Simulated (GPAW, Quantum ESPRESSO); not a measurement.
Ca2NiN2 (I4/mmm), N K edge of atom 4, with 1 Ni at 1.75 Å (terminal, site symmetry 4mm). Method: GPAW, PBE, excited-electron core hole (neutral cell), 10-atom cell with 5.1 Å between holes, 5×4×5 k points, dipole transitions, Gaussian full width 0.9 eV up to 4 eV, rising linearly to 3.5 eV at 25 eV.

```xyz
5
Lattice="-1.7860 1.7860 6.0973 1.7860 -1.7860 6.0973 1.7860 1.7860 -6.0973" Properties=species:S:1:pos:R:3 pbc="T T T"
Ni    0.0000    0.0000    0.0000
Ca    0.0000    0.0000    7.9653
Ca    0.0000    0.0000    4.2292
N     0.0000    0.0000   10.4469
N     0.0000    0.0000    1.7476
```

Energy from the lowest empty level; a common scale on which the isotropic spectrum has a mean of 1 over the first 20 eV.

```tsv
E (eV)	curve 1	curve 2
-2.00	0.00	0.00
-1.25	0.00	0.00
-0.50	0.18	0.01
0.25	1.01	0.03
1.00	0.40	0.03
1.75	0.40	0.26
2.50	0.49	0.62
3.25	0.87	1.36
4.00	1.68	2.84
4.75	2.29	2.48
5.50	2.20	1.14
6.25	1.90	0.88
7.00	2.21	1.07
7.75	1.35	0.96
8.50	0.81	0.92
9.25	0.88	1.63
10.00	1.15	2.53
10.75	1.21	2.17
11.50	0.91	1.21
12.25	0.68	0.82
13.00	0.64	0.74
13.75	0.61	0.60
14.50	0.55	0.51
15.25	0.46	0.48
16.00	0.37	0.50
16.75	0.37	0.61
17.50	0.44	0.82
18.25	0.54	1.10
19.00	0.68	1.31
19.75	0.83	1.34
20.50	1.01	1.23
21.25	1.20	1.08
22.00	1.37	1.00
22.75	1.45	0.96
23.50	1.41	0.93
24.25	1.26	0.84
25.00	1.04	0.71
25.75	0.83	0.59
26.50	0.69	0.54
27.25	0.64	0.58
28.00	0.67	0.68
28.75	0.77	0.80
29.50	0.88	0.90
30.25	0.95	0.93
31.00	0.94	0.90
31.75	0.86	0.84
```

**Question.** The curves are for the electric vector along different Cartesian axes of the cell as given, averaged over the symmetry-equivalent atoms. Which is which?

Curve 1: along x (⊥ c) (the other in-plane axis gives the same curve within 3 %), main maxima 0.3 eV (1.02), 5.1 eV (2.37), 6.9 eV (2.24) and 22.9 eV (1.46). Curve 2: along z (c), main maxima 4.3 eV (3.05), 10.2 eV (2.58) and 19.5 eV (1.35). A K edge sees empty p states; the first features are N p mixed into the empty d states of the Ni neighbours, and the broad ones above probably into the cations' higher empty bands. Each direction probes the empty orbitals that point along it. The hole lies in one spin channel, while the script sums the empty states of both and takes the lower zero; where the two channels are split, this blurs and shifts the curve. The spins start ferromagnetically in a simple order, which needn't be the measured one; gap and edge can depend on it.

What the underlying runs cost (GPAW, PBE, spin-polarised, Ca2NiN2, cutoff 500 eV), all on 4 MPI ranks of Arm Neoverse V2, shared host:

| run | atoms | k-mesh | spectrum's k-mesh | empty bands | core hole | wall time |
| --- | --- | --- | --- | --- | --- | --- |
| SCF | 5 | 5×5×5 | – | – | – | 51 s |
| core-level spectrum | 10 | 4×3×4 | 5×4×5 | 105 | XCH | 4.8 min |

[Banner, clock and machine lines of the logs are left out without a mark of their own.]

[Logs are printed without paths, hosts, clocks, repeated set-up lines and the standing remarks that a program may print on its own settings, such as how far it seeks lower states.]

[Hosts, paths, dates, database ids (printed as entryN), source tags and the programs' standing remarks are cut or masked in the printed files.]

[Lists of maxima count a maximum above −3 eV only where it reaches 4 % of the highest in the window and stands out from its surroundings by 2 % of it (1.5 % where it reaches 55 %); shoulders and weaker maxima are passed over, and of the rest the first, up to two pre-edge ones and the few strongest are named.]

[This study's Quantum ESPRESSO runs used version 7.5.]
